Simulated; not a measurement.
# The (001) face of hcp Ti (6-atom slab): surface electronic structure

How far below the vacuum do the levels of the (001) face of hcp Ti (6-atom slab) lie, and where along the normal do they sit?

Method: DFT, PBEsol, plane-wave PAW, default files, scalar-relativistic.

## 1. The structure

The cell holds 6 atoms: 6 Ti. Its edges and angles: a = 2.950 Å, b = 2.950 Å, c = 25.700 Å, α = 90.0°, β = 90.0°, γ = 120.0°. It derives from Ti. How the cell was made: stoichiometric; both faces alike. Regions: L1, 1 atom (1 Ti); L2, 1 atom (1 Ti); L3, 1 atom (1 Ti); mid, 1 atom (1 Ti); rest, 2 atoms (2 Ti). Vacuum lies along c.

## 2. Relaxation

Levels and vacuum steps follow bond lengths, so the atoms are relaxed first. 2 atoms are held to stand for the bulk.

Input file input.yaml:

```yaml
crystal:
  lattice:
    - [2.95, 0.0, 0.0]
    - [-1.475, 2.5547749412, 0.0]
    - [0.0, 0.0, 25.7]
  atoms:
    - { symbol: Ti, position: [0.333333333, 0.666666667, 0.727626459] }
    - { symbol: Ti, position: [0.666666667, 0.333333333, 0.636575875] }
    - { symbol: Ti, position: [0.333333333, 0.666666667, 0.545525292] }
    - { symbol: Ti, position: [0.666666667, 0.333333333, 0.454474708] }
    - { symbol: Ti, position: [0.333333333, 0.666666667, 0.363424125] }
    - { symbol: Ti, position: [0.666666667, 0.333333333, 0.272373541] }
kpoints:
  mp_grid: { grid: [12, 12, 1] }
scf:
  occupations: { method: fermi_dirac, width: 0.05 }
  n_extra_bands: 8
hamiltonian:
  xc: pbesol
  pseudopotentials: { kind: paw }
output:
  forces: true
  write_potential: true
  volumetric_format: []
relax:
  f_tol: 0.03
  max_steps: 45
  constraints: [{ sites: [2, 3] }]
```

Started as:

```bash
$ dft run input.yaml --threads 4 --pin off --max-ram 10240MiB --backend cpu --events-out ev --progress --plain --runs-dir out
```

Numbers of over 12 decimals in the logs are rounded to 6 here.

Log:

```text
scf.n_extra_bands = 8 over 36 filled bands (N_el = 72.0): the run solves 44 bands
Engine: dft, x86_64-unknown-linux-gnu
Pseudopotentials: kind: paw
Pseudopotential: Ti, paw, valence charge 12, recommended cutoff 420 eV (normal), Ti.paw
Functional definition: PBEsol
  exchange = pbesol_x
  correlation = pbesol_c
Crystal: 6 atoms, lattice volume = 193.690 Å³
Basis set: ecut = 420 eV, 3709 PW (Γ), exchange–correlation on 40×40×360 points (8 copies of the dense FFT grid, shifted against one another)
Bands: 44, of which v1, the nominal top of the filled ones, is band 36 counted from 1 (35 counted from 0)
Symmetry: 12 space group operations
Space group: P-3m1 (ITA 164), of the structure as read, at distance tolerance 5.8e-5 Å
k-points: 19 of 144
Non-local potential: Ti, projectors of the file, l = 0: 3, l = 1: 2, l = 2: 3, l = 3: 1
PAW form: soft (Blöchl's): semilocal exchange-correlation on the pseudo side does not see the compensation charge
PAW frozen core: Ti, regenerated for the run's functional, and the local potential with it (the file was generated under x = pbe(κ = 0.804, μ = 0.219515), c = pbe(β = 0.066725))
PAW one-centre angular grid: Ti, 590 points (default); XC on 64 Gauss nodes
Initial density: superposition of atomic densities (neutral atoms: chi_scale 0, normalization atom), corrected by the library's trained network
Initial wavefunctions: pseudopotential atomic-orbital guess
Functional: x = pbesol(κ = 0.804, μ = 0.123457), c = pbesol(β = 0.046)
SCF iter   1: F=—  HF=-14841.201272 eV  |F-HF|=—  |Δ(HF+E_count)|=         —  Δρ=1.18e-2  dr2=4.15e0  ethr=1.77e-3  ⟨swp⟩=9.2  Hψ=3927  notcnv=0
preconditioner: auto → LDOS  [metal: Δε(μ)=0.027 eV  Ē_g=2.223 eV  σ=0.050 eV  W_gap=0.13  n_scr=18 (ndim 8)  ℏωp=13.1 eV  f_vac=0.396  D(μ)=12.05/eV (n_scr^D=140)  β→1.0]
SCF iter   2: F=—  HF=-14841.150590 eV  |F-HF|=—  |Δ(HF+E_count)|=   5.07e-2  Δρ=3.68e-3  dr2=2.41e-2  ethr=1.77e-3  ⟨swp⟩=2.1  Hψ=1102  notcnv=0
SCF iter   3: F=—  HF=-14841.148739 eV  |F-HF|=—  |Δ(HF+E_count)|=   1.85e-3  Δρ=1.52e-3  dr2=7.67e-3  ethr=3.34e-5  ⟨swp⟩=3.6  Hψ=2013  notcnv=0
SCF iter   4: F=—  HF=-14841.147799 eV  |F-HF|=—  |Δ(HF+E_count)|=   9.39e-4  Δρ=3.88e-4  dr2=4.28e-4  ethr=1.07e-5  ⟨swp⟩=3.1  Hψ=1769  notcnv=0
SCF iter   5: F=—  HF=-14841.147784 eV  |F-HF|=—  |Δ(HF+E_count)|=   1.58e-5  Δρ=1.55e-4  dr2=6.48e-5  ethr=5.95e-7  ⟨swp⟩=2.6  Hψ=1406  notcnv=0
SCF iter   6: F=—  HF=-14841.147788 eV  |F-HF|=—  |Δ(HF+E_count)|=   4.17e-6  Δρ=8.34e-5  dr2=3.09e-5  ethr=3.12e-8  ⟨swp⟩=13.1  Hψ=7777  notcnv=0
SCF iter   7: F=-14841.147789 eV  HF=-14841.147789 eV  |F-HF|=4.00e-7  |Δ(HF+E_count)|=   1.25e-6  Δρ=2.38e-5  dr2=1.75e-6  ethr=3.12e-8  ⟨swp⟩=12.7  Hψ=7434  notcnv=0
SCF 1 converged in 7 iterations: F = -14841.147789 eV  dr2 = 1.75e-6
  greatest PAW one-centre occupation: 0.999 electrons in one spin orbital (limit 2), on the Ti atom at site 3 (counted from 0), in its partial waves of l = 0
relax step   1: F+E_penalty+E_count = -14841.14778864 eV  Δ(F+E_penalty+E_count) = +0.000e0 eV  max|allowed force component| = 7.940e-1 eV/Å  Δτ_max = 0.0000 Å  (7 SCF iters, dr2 threshold 2.25e-5 eV, accepted)
Initial density: handed on by an earlier stage of this run
Initial wavefunctions: those handed on with the density
SCF iter   1: F=—  HF=-14841.625171 eV  |F-HF|=—  |Δ(HF+E_count)|=         —  Δρ=2.02e-2  dr2=4.33e0  ethr=3.10e-3  ⟨swp⟩=5.4  Hψ=2315  notcnv=0
preconditioner: auto → LDOS  [metal: Δε(μ)=0.046 eV  Ē_g=2.315 eV  σ=0.050 eV  W_gap=0.22  n_scr=18 (ndim 8)  ℏωp=13.1 eV  f_vac=0.412  D(μ)=7.07/eV (n_scr^D=62)  β→1.0]
SCF iter   2: F=—  HF=-14841.450700 eV  |F-HF|=—  |Δ(HF+E_count)|=   1.74e-1  Δρ=1.20e-2  dr2=1.57e0  ethr=3.10e-3  ⟨swp⟩=2.7  Hψ=1406  notcnv=0  defer=1
SCF iter   3: F=—  HF=-14841.354992 eV  |F-HF|=—  |Δ(HF+E_count)|=   9.57e-2  Δρ=2.24e-3  dr2=2.38e-2  ethr=2.18e-3  ⟨swp⟩=2.4  Hψ=1291  notcnv=0
SCF iter   4: F=—  HF=-14841.350880 eV  |F-HF|=—  |Δ(HF+E_count)|=   4.11e-3  Δρ=1.04e-3  dr2=3.57e-3  ethr=3.30e-5  ⟨swp⟩=2.7  Hψ=1486  notcnv=0
SCF iter   5: F=—  HF=-14841.351195 eV  |F-HF|=—  |Δ(HF+E_count)|=   3.15e-4  Δρ=3.42e-4  dr2=5.39e-4  ethr=4.95e-6  ⟨swp⟩=2.0  Hψ=1038  notcnv=0
SCF iter   6: F=—  HF=-14841.351257 eV  |F-HF|=—  |Δ(HF+E_count)|=   6.16e-5  Δρ=1.37e-4  dr2=1.12e-4  ethr=7.49e-7  ⟨swp⟩=2.0  Hψ=1000  notcnv=0
SCF iter   7: F=-14841.351258 eV  HF=-14841.351268 eV  |F-HF|=1.02e-5  |Δ(HF+E_count)|=   1.14e-5  Δρ=6.69e-5  dr2=1.92e-5  ethr=5.47e-8  ⟨swp⟩=11.9  Hψ=7264  notcnv=0
SCF 2 converged in 7 iterations: F = -14841.351258 eV  dr2 = 1.92e-5
relax step   2: F+E_penalty+E_count = -14841.35125765 eV  Δ(F+E_penalty+E_count) = -2.035e-1 eV  max|allowed force component| = 1.894e-1 eV/Å  Δτ_max = 0.1947 Å  (7 SCF iters, dr2 threshold 3.94e-5 eV, accepted)
SCF iter   1: F=—  HF=-14841.584288 eV  |F-HF|=—  |Δ(HF+E_count)|=         —  Δρ=2.28e-2  dr2=1.51e1  ethr=3.10e-3  ⟨swp⟩=5.2  Hψ=2084  notcnv=0
preconditioner: auto → LDOS  [metal: Δε(μ)=0.047 eV  Ē_g=2.350 eV  σ=0.050 eV  W_gap=0.22  n_scr=18 (ndim 8)  ℏωp=13.1 eV  f_vac=0.419  D(μ)=10.10/eV (n_scr^D=114)  β→1.0]
SCF iter   2: F=—  HF=-14841.368408 eV  |F-HF|=—  |Δ(HF+E_count)|=   2.16e-1  Δρ=6.85e-3  dr2=3.43e-1  ethr=3.10e-3  ⟨swp⟩=2.1  Hψ=1067  notcnv=0
SCF iter   3: F=—  HF=-14841.362100 eV  |F-HF|=—  |Δ(HF+E_count)|=   6.31e-3  Δρ=3.05e-3  dr2=7.27e-2  ethr=4.76e-4  ⟨swp⟩=2.6  Hψ=1185  notcnv=0
SCF iter   4: F=—  HF=-14841.357116 eV  |F-HF|=—  |Δ(HF+E_count)|=   4.98e-3  Δρ=4.53e-4  dr2=8.87e-4  ethr=1.01e-4  ⟨swp⟩=2.0  Hψ=1160  notcnv=0
SCF iter   5: F=—  HF=-14841.356987 eV  |F-HF|=—  |Δ(HF+E_count)|=   1.29e-4  Δρ=2.29e-4  dr2=3.58e-4  ethr=1.23e-6  ⟨swp⟩=2.9  Hψ=1487  notcnv=0
SCF iter   6: F=—  HF=-14841.356976 eV  |F-HF|=—  |Δ(HF+E_count)|=   1.01e-5  Δρ=7.91e-5  dr2=3.61e-5  ethr=4.97e-7  ⟨swp⟩=2.3  Hψ=1129  notcnv=0
SCF iter   7: F=—  HF=-14841.356983 eV  |F-HF|=—  |Δ(HF+E_count)|=   6.86e-6  Δρ=4.52e-5  dr2=1.04e-5  ethr=5.02e-8  ⟨swp⟩=2.7  Hψ=1283  notcnv=0
SCF iter   8: F=-14841.356982 eV  HF=-14841.356983 eV  |F-HF|=4.22e-7  |Δ(HF+E_count)|=   4.39e-7  Δρ=1.42e-5  dr2=7.86e-7  ethr=3.11e-9  ⟨swp⟩=10.2  Hψ=6918  notcnv=0
SCF 3 converged in 8 iterations: F = -14841.356982 eV  dr2 = 7.86e-7
relax step   3: F+E_penalty+E_count = -14841.35698249 eV  Δ(F+E_penalty+E_count) = -5.725e-3 eV  max|allowed force component| = 1.449e-1 eV/Å  Δτ_max = 0.1120 Å  (8 SCF iters, dr2 threshold 2.24e-6 eV, accepted)
iter 1 solved again at ethr=2.71e-3 eV; its pass at ethr=3.10e-3 eV (dr2=1.95e0 eV) is discarded
SCF iter   1: F=—  HF=-14841.395903 eV  |F-HF|=—  |Δ(HF+E_count)|=         —  Δρ=8.64e-3  dr2=2.05e0  ethr=2.71e-3  ⟨swp⟩=1.0  Hψ=2610  notcnv=0
preconditioner: auto → LDOS  [metal: Δε(μ)=0.007 eV  Ē_g=2.287 eV  σ=0.050 eV  W_gap=0.04  n_scr=18 (ndim 8)  ℏωp=13.1 eV  f_vac=0.417  D(μ)=8.44/eV (n_scr^D=88)  β→1.0]
SCF iter   2: F=—  HF=-14841.369080 eV  |F-HF|=—  |Δ(HF+E_count)|=   2.68e-2  Δρ=4.26e-3  dr2=1.51e-1  ethr=2.71e-3  ⟨swp⟩=1.6  Hψ=877  notcnv=0
SCF iter   3: F=—  HF=-14841.364260 eV  |F-HF|=—  |Δ(HF+E_count)|=   4.82e-3  Δρ=1.47e-3  dr2=1.77e-2  ethr=2.10e-4  ⟨swp⟩=2.5  Hψ=1121  notcnv=0
SCF iter   4: F=—  HF=-14841.363471 eV  |F-HF|=—  |Δ(HF+E_count)|=   7.90e-4  Δρ=1.80e-4  dr2=1.06e-4  ethr=2.45e-5  ⟨swp⟩=2.0  Hψ=971  notcnv=0
SCF iter   5: F=—  HF=-14841.363464 eV  |F-HF|=—  |Δ(HF+E_count)|=   6.23e-6  Δρ=9.99e-5  dr2=7.00e-5  ethr=1.47e-7  ⟨swp⟩=3.0  Hψ=1343  notcnv=0
SCF iter   6: F=—  HF=-14841.363463 eV  |F-HF|=—  |Δ(HF+E_count)|=   9.31e-7  Δρ=4.67e-5  dr2=1.35e-5  ethr=9.72e-8  ⟨swp⟩=1.7  Hψ=867  notcnv=0
SCF iter   7: F=—  HF=-14841.363464 eV  |F-HF|=—  |Δ(HF+E_count)|=   8.71e-7  Δρ=1.45e-5  dr2=1.45e-6  ethr=1.82e-9  ⟨swp⟩=10.8  Hψ=6784  notcnv=0
SCF iter   8: F=-14841.363464 eV  HF=-14841.363464 eV  |F-HF|=9.99e-8  |Δ(HF+E_count)|=   1.29e-7  Δρ=5.68e-6  dr2=1.44e-7  ethr=1.82e-9  ⟨swp⟩=11.3  Hψ=6000  notcnv=0
SCF 4 converged in 8 iterations: F = -14841.363464 eV  dr2 = 1.44e-7
relax step   4: F+E_penalty+E_count = -14841.36346430 eV  Δ(F+E_penalty+E_count) = -6.482e-3 eV  max|allowed force component| = 1.492e-2 eV/Å  Δτ_max = 0.0420 Å  (8 SCF iters, dr2 threshold 1.31e-6 eV, accepted)
iter 1 solved again at ethr=1.95e-10 eV; its pass at ethr=3.10e-3 eV (dr2=1.41e-7 eV) is discarded
SCF iter   1: F=—  HF=-14841.363483 eV  |F-HF|=—  |Δ(HF+E_count)|=         —  Δρ=5.69e-6  dr2=1.41e-7  ethr=1.95e-10  ⟨swp⟩=1.0  Hψ=2128  notcnv=0
preconditioner: auto → LDOS  [metal: Δε(μ)=0.022 eV  Ē_g=2.299 eV  σ=0.050 eV  W_gap=0.11  n_scr=18 (ndim 8)  ℏωp=13.1 eV  f_vac=0.416  D(μ)=8.55/eV (n_scr^D=88)  β→1.0]
SCF iter   2: F=—  HF=-14841.363464 eV  |F-HF|=—  |Δ(HF+E_count)|=   1.82e-5  Δρ=6.04e-6  dr2=1.57e-7  ethr=1.95e-10  ⟨swp⟩=2.2  Hψ=1393  notcnv=0
SCF iter   3: F=-14841.363464 eV  HF=-14841.363464 eV  |F-HF|=1.86e-10  |Δ(HF+E_count)|=   1.29e-8  Δρ=8.29e-7  dr2=3.07e-9  ethr=1.39e-10  ⟨swp⟩=9.1  Hψ=5730  notcnv=0
SCF 5 converged in 3 iterations: F = -14841.363464 eV  dr2 = 3.07e-9
relax step   5: F+E_penalty+E_count = -14841.36346442 eV  Δ(F+E_penalty+E_count) = -1.109e-7 eV  max|allowed force component| = 1.506e-2 eV/Å  Δτ_max = 0.0000 Å  (3 SCF iters, accepted)
NSCF: frozen V_eff on 19 k-points
the band table was solved once a step of the walk had ended and its energy, with any forces and stress, was formed, with the checks that follow a solve (3735 applications of the Hamiltonian). They found nothing against the state; the energy, forces and stress were not computed again (output.eigenvalues in the input reference)
WARN: The output density's exchange-correlation potential varies sharply where the density is thin. Do not read a vacuum level from v_tot or v_xc, or from such a field of the output density. On a cell that repeats whose density bears no net charge and no dipole along the vacuum's axis use v_es (v_loc + v_h of the components); under efield.dipole_correction with no amplitude use v_es + v_field, which holds any externa [...]
SCF converged after 3 iterations
Free energy (F): -14841.363464 eV
Harris-Foulkes:  -14841.363464 eV  (|F-HF|=1.86e-10)
Internal energy: -14841.291769 eV  (E = F + TS)
E sigma→0 (E₀):  -14841.327617 eV
Entropy (-TS):   -0.071696 eV (-11.949 meV/atom)
Fermi energy:    5.184983 eV
--- Per-component energies (eV) ---
  E_band       = -1524.596313
  E_kinetic    = 1632.940098
  E_local      = -65516.373721  (includes V_loc(G=0)·N_el)
  E_nonlocal   = 58.418968
  E_hartree    = 32025.429631
  E_xc         = -577.970913
  E_vxc        = -726.058082  (∫ρ·V_xc dr)
  E_paw        = -6135.740085  (= ΣΔE_a)
  E_vpaw       = -1024.376619  (= ΣTr[D̂ρ^β])
  E_aug_tail   = 0.000667  (compensation charges beyond the density's cutoff)
  E_ewald      = 23671.167281
  E_core_change = 0.836306  (= ΣΔE_core)
  E_smearing   = -0.071696  (= −TS)
  E_closure    = 0.000000  (closes the sum)
  Σ components = -14841.363464   (vs F -14841.363464, Δ=0.00e0)
--- Forces (eV/Å), atoms counted from 1 ---
  atom   1  Ti     0.00000000    -0.00000000    -0.00307873
  atom   2  Ti     0.00000000     0.00000000     0.01506196
  atom   3  Ti     0.00000000    -0.00000000    -0.31705786
  atom   4  Ti     0.00000000     0.00000000     0.31705786
  atom   5  Ti     0.00000000    -0.00000000    -0.01506196
  atom   6  Ti     0.00000000     0.00000000     0.00307873
  max |Σ_I F_I| component: 7.40e-17 eV/Å
--- Band table (eV; the first three rows and the last of 19) ---
  k-point 0: bands = [... 32 lower, 5.5071, 5.6597, 5.7419, 5.7419, 5.7567, 5.7567, 5.8531, 5.8531, ... 4 higher]
  k-point 1: bands = [... 32 lower, 5.3706, 5.4090, 5.5314, 5.6532, 5.6922, 5.8305, 5.8746, 5.9090, ... 4 higher]
  k-point 2: bands = [... 32 lower, 4.9136, 5.0275, 5.2257, 5.3311, 5.3975, 5.7039, 5.8800, 6.0273, ... 4 higher]
  k-point 18: bands = [... 32 lower, 3.9369, 4.4028, 4.4028, 5.0733, 5.0733, 5.2982, 5.2982, 5.3080, ... 4 higher]
--- Relaxed structure (5 steps of the walk, 5 accepted, 0 SCFs on fresh bases) ---
  F+E_penalty+E_count = -14841.36346442 eV   max|allowed force component| = 1.506e-2 eV/Å
  atoms:
    - { symbol: Ti, position: [0.333333, 0.666667, 0.717615] }
    - { symbol: Ti, position: [0.666667, 0.333333, 0.635321] }
    - { symbol: Ti, position: [0.333333, 0.666667, 0.545525292] }
    - { symbol: Ti, position: [0.666667, 0.333333, 0.454474708] }
    - { symbol: Ti, position: [0.333333, 0.666667, 0.364679] }
    - { symbol: Ti, position: [0.666667, 0.333333, 0.282385] }
```

Elapsed: 11 s, on 4 threads of Intel Xeon Platinum 8259CL at 2.50GHz (Skylake/Cascade Lake), shared host; peak memory 0.68 GiB.

The steps of the relaxation:

```csv
step,energy less that of the first step (eV),largest force component (eV/Å)
1,0.0000,0.7940
2,-0.2035,0.1894
3,-0.2092,0.1449
4,-0.2157,0.0149
5,-0.2157,0.0151
```

The run keeps the 12 symmetry operations that it works with, so distortions that break them were not tested.

The atoms that moved most (Å):

```csv
atom,dx,dy,dz,length
Ti1,0.000,0.000,-0.257,0.257
Ti6,0.000,0.000,0.257,0.257
Ti2,0.000,0.000,-0.032,0.032
Ti5,0.000,0.000,0.032,0.032
```

This step gave:

```
free energy               : -14841.3635 eV
energy at zero smearing   : -14841.3276 eV
smearing term TS          : 0.07170 eV
Fermi energy              : 5.185 eV
symmetry operations       : 12
work function, upper face : 4.454 eV
work function, lower face : 4.454 eV
```

The relaxation ends 36 meV an atom lower, with a largest force component of 0.015 eV/Å on the free atoms.

(Continued in part 2 of 2.)

[Logs are printed without paths, hosts, clocks, repeated set-up lines and the standing remarks that a program may print on its own settings, such as how far it seeks lower states.]

[Hosts, paths, dates, database ids (printed as entryN), source tags and the programs' standing remarks are cut or masked in the printed files.]

[Maps of the electrostatic potential energy from the program leave out the sawtooth potential of an applied field or a dipole correction, so their vacuum need not be flat; work functions include it.]
